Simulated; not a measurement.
## Ag (Fm-3m): ballistic conductance

Wanted: the ballistic conductance of Ag (Fm-3m) along low-index directions, as a figure of merit for narrow wires.

Program: an electronic-structure code. Level of theory: plane-wave DFT, PBE, PAW files; ballistic transport by layer matching (Landauer), zero bias. Results are calculated unless marked as measured.

**1. Set-up**

The structure is cubic, space group Fm-3m (No. 225). Conventional cell: a = 4.085 Å, b = 4.085 Å, c = 4.085 Å, α = 90.00°, β = 90.00°, γ = 90.00°. Ag has 12 Ag at 2.89 Å nearest.

As a file:

```cif
data_structure
_symmetry_space_group_name_H-M 'Fm-3m'
_symmetry_Int_Tables_number 225
_cell_length_a 4.0855
_cell_length_b 4.0855
_cell_length_c 4.0855
_cell_angle_alpha 90.000
_cell_angle_beta 90.000
_cell_angle_gamma 90.000
_cell_volume 68.19
loop_
_atom_site_label
_atom_site_type_symbol
_atom_site_symmetry_multiplicity
_atom_site_Wyckoff_symbol
_atom_site_fract_x
_atom_site_fract_y
_atom_site_fract_z
_atom_site_occupancy
Ag1 Ag 4 a 0.00000 0.00000 0.00000 1
```

**2. The bulk crystal**

A single point of the primitive cell comes first: the pressure and the density of states show where the cell and the Fermi level stand, and the states by energy give velocity sums over the whole Fermi surface.

input.yaml

```yaml
crystal:
  lattice:
    - [0.0, 2.04275, 2.04275]
    - [2.04275, 0.0, 2.04275]
    - [2.04275, 2.04275, 0.0]
  atoms:
    - { symbol: Ag, position: [0.0, 0.0, 0.0] }
hamiltonian:
  xc: pbe
scf:
  occupations: { method: fermi_dirac, width: 0.05 }
kpoints:
  mp_grid: { grid: [17, 17, 17] }
output:
  states_by_energy: { minimum_broadening: 0.025 }
  dos: { projected: false, e_range: [-8, 6], de: 0.05 }
  forces: true
  stress: true
```

Run with:

```console
> dft run input.yaml --threads 2 --pin off --max-ram 4096MiB --backend cpu --events-out ev --progress --plain --runs-dir out
```

Numbers of over 12 decimals in the logs are rounded to 6 here.

The program printed:

```text
Engine: dft, aarch64-unknown-linux-gnu
Pseudopotentials: kind: paw
Pseudopotential: Ag, paw, valence charge 19, recommended cutoff 420 eV (normal), Ag.paw
Functional definition: PBE
  parameter kappa = 0.804
  parameter beta = 0.066725
  exchange = pbe_x(kappa = kappa, mu = beta*pi^2/3)
  correlation = pbe_c(beta = beta)
Crystal: 1 atoms, lattice volume = 17.048 Å³
Basis set: ecut = 420 eV, 331 PW (Γ), exchange–correlation on 40×40×40 points (8 copies of the dense FFT grid, shifted against one another)
Bands: 14, of which v1, the nominal top of the filled ones, is band 10 counted from 1 (9 counted from 0)
Symmetry: 48 space group operations
Space group: Fm-3m (ITA 225), of the structure as read, at distance tolerance 2.6e-5 Å
k-points: 165 of 4913
Non-local potential: Ag, projectors of the file, l = 0: 3, l = 1: 2, l = 2: 2, l = 3: 1
PAW form: soft (Blöchl's): semilocal exchange-correlation on the pseudo side does not see the compensation charge
PAW one-centre angular grid: Ag, 590 points (default); XC on 64 Gauss nodes
Initial density: superposition of atomic densities (neutral atoms: chi_scale 0, normalization atom), corrected by the library's trained network
Initial wavefunctions: pseudopotential atomic-orbital guess
Functional: x = pbe(κ = 0.804, μ = 0.219515), c = pbe(β = 0.066725)
SCF iter   1: F=—  HF=-7590.539995 eV  |F-HF|=—  |Δ(HF+E_count)|=         —  Δρ=8.36e-4  dr2=1.63e-5  ethr=1.77e-3  ⟨swp⟩=4.7  Hψ=11727  notcnv=0
preconditioner: auto → none  [metal: Δε(μ)=0.032 eV  Ē_g=16.255 eV  σ=0.050 eV  W_gap=0.16  n_scr=8 (ndim 8)  ℏωp=29.8 eV  f_vac=0.000  D(μ)=0.43/eV (n_scr^D=0)  sad-step TF]
SCF iter   2: F=—  HF=-7590.540189 eV  |F-HF|=—  |Δ(HF+E_count)|=   1.93e-4  Δρ=4.67e-4  dr2=5.59e-6  ethr=8.56e-8  ⟨swp⟩=2.1  Hψ=5245  notcnv=0
SCF iter   3: F=—  HF=-7590.540229 eV  |F-HF|=—  |Δ(HF+E_count)|=   4.09e-5  Δρ=7.21e-5  dr2=8.12e-7  ethr=2.94e-8  ⟨swp⟩=2.0  Hψ=3196  notcnv=0
SCF iter   4: F=—  HF=-7590.540229 eV  |F-HF|=—  |Δ(HF+E_count)|=   1.43e-7  Δρ=3.28e-5  dr2=1.04e-7  ethr=4.27e-9  ⟨swp⟩=2.2  Hψ=3332  notcnv=0
iter 5 did not close the SCF: its close was put off for the readings that it lacked (scf_convergence_deferred on its scf_iter line)
SCF iter   5: F=-7590.540229 eV  HF=-7590.540229 eV  |F-HF|=3.47e-9  |Δ(HF+E_count)|=   1.66e-9  Δρ=5.46e-6  dr2=1.40e-9  ethr=5.45e-10  ⟨swp⟩=2.1  Hψ=3253  notcnv=0
SCF iter   6: F=-7590.540229 eV  HF=-7590.540229 eV  |F-HF|=2.49e-10  |Δ(HF+E_count)|=   3.30e-9  Δρ=1.81e-6  dr2=2.77e-10  ethr=7.36e-12  ⟨swp⟩=2.1  Hψ=7188  notcnv=0
SCF 1 converged in 6 iterations: F = -7590.540229 eV  dr2 = 2.77e-10
  greatest PAW one-centre occupation: 1.000 electrons in one spin orbital (limit 2), on the Ag atom at site 0 (counted from 0), in its partial waves of l = 0
NSCF: frozen V_eff on 8 k-points
SCF converged after 6 iterations
Free energy (F): -7590.540229 eV
Harris-Foulkes:  -7590.540229 eV  (|F-HF|=2.49e-10)
Internal energy: -7590.536827 eV  (E = F + TS)
E sigma→0 (E₀):  -7590.538528 eV
Entropy (-TS):   -0.003403 eV (-3.403 meV/atom)
Fermi energy:    17.472934 eV
--- Per-component energies (eV) ---
  E_band       = -234.009485
  E_kinetic    = 527.560677
  E_local      = -2193.392126  (includes V_loc(G=0)·N_el)
  E_nonlocal   = 79.855709
  E_hartree    = 999.224405
  E_xc         = -185.092391
  E_vxc        = -235.212657  (∫ρ·V_xc dr)
  E_paw        = -3901.870491  (= ΣΔE_a)
  E_vpaw       = -411.269484  (= ΣTr[D̂ρ^β])
  E_aug_tail   = 0.000328  (compensation charges beyond the density's cutoff)
  E_ewald      = -2916.822938
  E_smearing   = -0.003403  (= −TS)
  E_closure    = 0.000000  (closes the sum)
  Σ components = -7590.540229   (vs F -7590.540229, Δ=0.00e0)
--- Forces (eV/Å), atoms counted from 1 ---
  atom   1  Ag    -0.00000000     0.00000000    -0.00000000
  max |Σ_I F_I| component: 9.45e-32 eV/Å
--- Stress (GPa, compression-positive) ---
        4.700636       0.000000      -0.000000
        0.000000       4.700636       0.000000
       -0.000000       0.000000       4.700636
  P = ⅓ Tr σ = 4.7006 GPa (47.006 kbar)
--- Band table (eV; the first three rows and the last of 165) ---
  k-point 0: bands = [... 6 lower, 12.5801, 12.5801, 13.6189, 13.6189, 33.2544, 36.8358, 36.8358, 36.8358]
  k-point 1: bands = [... 6 lower, 12.6104, 12.6104, 13.6072, 13.6072, 33.2792, 35.9404, 36.8857, 36.8857]
  k-point 2: bands = [... 6 lower, 12.6876, 12.6876, 13.5859, 13.5859, 32.9690, 34.5113, 37.0068, 37.0068]
  k-point 164: bands = [... 6 lower, 12.4348, 13.6368, 14.6021, 22.4441, 23.7476, 24.6792, 25.8418, 39.4227]
```

The job ended after 2.1 min (2 threads of Arm Neoverse N1, shared host; peak memory 0.9 GiB; 3.9 min of CPU time).

Reading the cycles: dr2 is the Hartree energy of the density residual (eV), the measure of convergence; HF is the Harris–Foulkes estimate of the energy, which meets the free energy F at convergence.

This step gave:

```
free energy             : -7590.5402 eV
energy at zero smearing : -7590.5385 eV
Fermi energy            : 17.47 eV
pressure                : 4.701 GPa
```

The density of states has structure finer than the step of the table below, so its rows give means over 0.25 eV, whole bins alone (the curve runs from -8 to 6 eV). Peaks (eV: height): -6.000: 4.21, -4.650: 5.96, -3.850: 3.39, -3.100: 5.02.

Cut short of the highest computed levels, where the bands run out. Density of states against energy, zero at the Fermi level; means over each step:

```
energy (eV)  density of states (states/eV a cell)
      -7.75                                0.0271
      -7.50                                0.0592
      -7.25                                0.0841
      -7.00                                 0.111
      -6.75                                 0.149
      -6.50                                 0.519
      -6.25                                  2.05
      -6.00                                  3.48
      -5.75                                  2.84
      -5.50                                  2.08
      -5.25                                  2.62
      -5.00                                  2.47
      -4.75                                  3.98
      -4.50                                  3.11
      -4.25                                  2.66
      -4.00                                  3.12
      -3.75                                  2.96
      -3.50                                  2.61
      -3.25                                  3.22
      -3.00                                  3.05
      -2.75                                 0.361
      -2.50                                 0.218
      -2.25                                 0.226
      -2.00                                 0.218
      -1.75                                 0.220
      -1.50                                 0.227
      -1.25                                 0.235
      -1.00                                 0.237
      -0.75                                 0.247
      -0.50                                 0.265
      -0.25                                 0.269
       0.00                                 0.273
       0.25                                 0.268
       0.50                                 0.266
       0.75                                 0.265
       1.00                                 0.265
       1.25                                 0.266
       1.50                                 0.268
       1.75                                 0.263
       2.00                                 0.251
       2.25                                 0.236
       2.50                                 0.231
       2.75                                 0.215
       3.00                                 0.196
       3.25                                 0.178
       3.50                                 0.172
       3.75                                 0.298
       4.00                                 0.362
       4.25                                 0.298
       4.50                                 0.306
       4.75                                 0.321
       5.00                                 0.310
       5.25                                 0.301
       5.50                                 0.301
       5.75                                 0.297
```

The pressure of 4.7 GPa shows that this functional would expand the cell, by an amount that the stiffness sets; the lattice is kept as given.

**3. Current along the normal of (100)**

The cell is set up so that its first two vectors span the (100) plane. A perfect crystal passes every channel, so the count of right-moving states at the Fermi level is the result. The mesh across the current, 32×32, is finer than the density's, because channels open and close sharply across the zone. Energies from -1 to 1 eV in steps of 0.036 eV cover the slope of the Fermi function at 300 K, so the program can form a conductance.

System of this step: Ag. The structure is cubic, space group Fm-3m (No. 225). Conventional cell: a = 4.085 Å, b = 4.085 Å, c = 4.085 Å, α = 90.00°, β = 90.00°, γ = 90.00°. Nearest to Ag lie 12 Ag at 2.89 Å. built on the (1 0 0) plane.

input.yaml

```yaml
crystal:
  lattice:
    - [2.8888847545, 0.0, 0.0]
    - [0.0, 2.8888847545, 0.0]
    - [0.0, 0.0, 4.0855]
  atoms:
    - { symbol: Ag, position: [0.0, 0.0, 0.0] }
    - { symbol: Ag, position: [0.5, 0.5, 0.5] }
hamiltonian:
  xc: pbe
scf:
  occupations: { method: fermi_dirac, width: 0.05 }
kpoints:
  mp_grid: { grid: [14, 14, 10] }
output:
  transmission: { leads: [[0, 0]], kmesh: [32, 32], e_range: [-1.0, 1.0], de: 0.036 }
```

The program printed:

```text
[...]
Crystal: 2 atoms, lattice volume = 34.096 Å³
Basis set: ecut = 420 eV, 673 PW (Γ)
Bands: 23, of which v1, the nominal top of the filled ones, is band 19 counted from 1 (18 counted from 0)
Symmetry: 32 space group operations
[...]
k-points: 216 of 1960
[...]
SCF iter   1: F=—  HF=-15181.086891 eV  |F-HF|=—  |Δ(HF+E_count)|=         —  Δρ=8.77e-4  dr2=3.65e-5  ethr=1.77e-3  ⟨swp⟩=4.8  Hψ=18533  notcnv=0
[...]
SCF iter   6: F=-15181.087690 eV  HF=-15181.087690 eV  |F-HF|=2.91e-11  |Δ(HF+E_count)|=  8.20e-10  Δρ=7.63e-7  dr2=2.03e-10  ethr=6.08e-12  ⟨swp⟩=1.3  Hψ=12523  notcnv=0
SCF 1 converged in 6 iterations: F = -15181.087690 eV  dr2 = 2.03e-10
[...]
transmission: 96 of 918 steps passed
transmission: 186 of 918 steps passed
[...]
transmission: 918 of 918 steps passed
SCF converged after 6 iterations
Free energy (F): -15181.087690 eV
[...]
Internal energy: -15181.083756 eV  (E = F + TS)
E sigma→0 (E₀):  -15181.085723 eV
Entropy (-TS):   -0.003934 eV (-1.967 meV/atom)
Fermi energy:    17.390514 eV
[...]
--- Band table (eV; the first three rows and the last of 216) ---
  k-point 0: bands = [... 15 lower, 13.6199, 14.3867, 14.6275, 14.6275, 18.9624, 24.1135, 28.0185, 28.0185]
  k-point 1: bands = [... 15 lower, 13.6377, 14.3669, 14.5594, 14.5594, 18.3093, 24.9248, 28.2059, 28.2059]
  k-point 2: bands = [... 15 lower, 13.6895, 14.3096, 14.3697, 14.3697, 16.9907, 26.7147, 28.7506, 28.7506]
  k-point 215: bands = [... 15 lower, 13.6261, 14.6298, 14.6298, 23.3260, 23.3260, 23.3260, 23.3260, 24.3583]
--- Transmission ---
  basis      : 69 plane waves across, 6 finite elements along
  points     : 153, standing for a mesh of 32 x 32
  filling    : by the input's occupations and mesh, since the crystals that have channels conduct as metals do. If one of these is a semiconductor, that mesh has misplaced its level
  energies   : 56 from -1.000000 to 0.980000 eV about the Fermi level, 0.036000 eV apart; the leads are filled to 0.000000 eV, and channels, transmission and decay are at 0.008000 eV
  crystal 0  : Ag2, at the sites [0, 0], period 4.0855 Å: whole cells are its period
    offset         : up to 0.0000 Å between an atom of the period and one for which it stands
    filled         : 32.0 meV under the level at which it is neutral
    channels       : 9.228516e-1 a spin
    conductance    : 8.5847e14 S/m² at 300 K; may be off by some 0.0 % by where its bands' edges are placed, 2.8 % from the k-mesh, 0.5 % from the distance to neutral
    slowest decay  : 0.0686 /Å at (0.5000, 0.2188)
```

Elapsed: 5.8 min, on 2 threads; peak memory 0.38 GiB; 11 min of CPU time.

Numbers from this step:

```yaml
free_energy: -15181.0877 eV
energy_at_zero_smearing: -15181.0857 eV
fermi_energy: 17.39 eV
cell_area: 8.346 Å²
ballistic_conductance_of_the_lead: 8.58e14 S/m²
estimated_errors_of_the_lead_s_conductance: 0, 2.8, 0.5 % (band edges, k-mesh, distance from neutral)
lead_conductance_per_cell: 0.9247 G₀
```

Per spin. Open channels, zone mean, lead against energy, zero at the Fermi level:

```
energy (eV)  open channels, zone mean, lead
     -1.000                           0.786
     -0.928                           0.802
     -0.856                           0.817
     -0.784                           0.817
     -0.712                           0.825
     -0.676                           0.833
     -0.604                           0.849
     -0.532                           0.860
     -0.460                           0.868
     -0.388                           0.888
     -0.316                           0.888
     -0.244                           0.903
     -0.172                           0.907
     -0.100                           0.915
     -0.028                           0.923
      0.008                           0.923
      0.080                           0.942
      0.152                           0.935
      0.224                           0.942
      0.296                           0.942
      0.368                           0.942
      0.440                           0.958
      0.512                           0.942
      0.584                           0.950
      0.656                           0.962
      0.692                           0.962
      0.764                           0.974
      0.836                           0.966
      0.908                           0.958
      0.980                           0.966
```

Open channels over k1 and k2. At 0.0080 eV from the Fermi level.

Ten even steps from '0' (0.00) to '9' (2.00), each cell a mean:
```
00001144444444444444444444411000
00034444444444444444444444444300
00455555555555555555555555555540
02444444444444444444444444444442
05555555555555555555555555555555
04444444444444444444444444444444
84444444444444444444444444444444
95555555555555555555555555555555
94444444444444444444444444444444
05555555555555555555555555555555
04444444444444444444444444444444
04444444444444444444444444444444
64444444444444444444444444444444
94444444444444444444444444444444
94444444444444444444444444444444
14444444444444444444444444444444
04444444444444444444444444444444
04444444444444444444444444444444
00444444444444444444444444444440
00144444444444444444444444444410
00003344444444444444444444433000
00000011118888111118888111100000
```
Columns: k1 (b1) from -0.5 to 0.469; rows upwards: k2 (b2) from -0.5 to 0.469.

K parallel (0, 0); listed up to 1.5 Å⁻¹. The Im kz of the slowest decaying states by energy, zero at the Fermi level:

```
energy (eV)  decay 1 (Å⁻¹)  decay 2 (Å⁻¹)  decay 3 (Å⁻¹)  decay 4 (Å⁻¹)
     -1.000          0.630           1.00           1.03           1.14
     -0.892          0.641           1.02           1.04           1.16
     -0.784          0.652           1.04           1.05           1.18
     -0.712          0.659           1.05           1.05           1.19
     -0.604          0.669           1.06           1.07           1.20
     -0.496          0.678           1.06           1.09           1.22
     -0.424          0.683           1.07           1.11           1.23
     -0.316          0.691           1.07           1.13           1.24
     -0.208          0.699           1.08           1.15           1.25
     -0.100          0.706           1.08           1.17           1.27
      0.008          0.712           1.09           1.20           1.28
      0.080          0.716           1.09           1.22           1.29
      0.188          0.722           1.09           1.26           1.30
      0.296          0.727           1.10           1.31           1.34
      0.368          0.731           1.10           1.31           1.34
      0.476          0.735           1.10           1.32           1.34
      0.584          0.740           1.11           1.33           1.34
      0.692          0.744           1.11           1.34           1.34
      0.800          0.747           1.12           1.34           1.35
      0.872          0.750           1.12           1.34           1.36
      0.980          0.753           1.12           1.34           1.36
```

The program's largest error estimate for it is 2.8 %, from the k-mesh.

By hand: G/A = G0 N/A = 7.748×10⁻⁵ S × 0.9247 / 8.346×10⁻²⁰ m² = 0.858×10¹⁵ S/m², with N the thermal mean of the channels per spin.

(Continued in part 2 of 4.)

[Logs are printed without paths, hosts, clocks, repeated set-up lines and the standing remarks that a program may print on its own settings, such as how far it seeks lower states.]

[Hosts, paths, dates, database ids (printed as entryN), source tags and the programs' standing remarks are cut or masked in the printed files.]
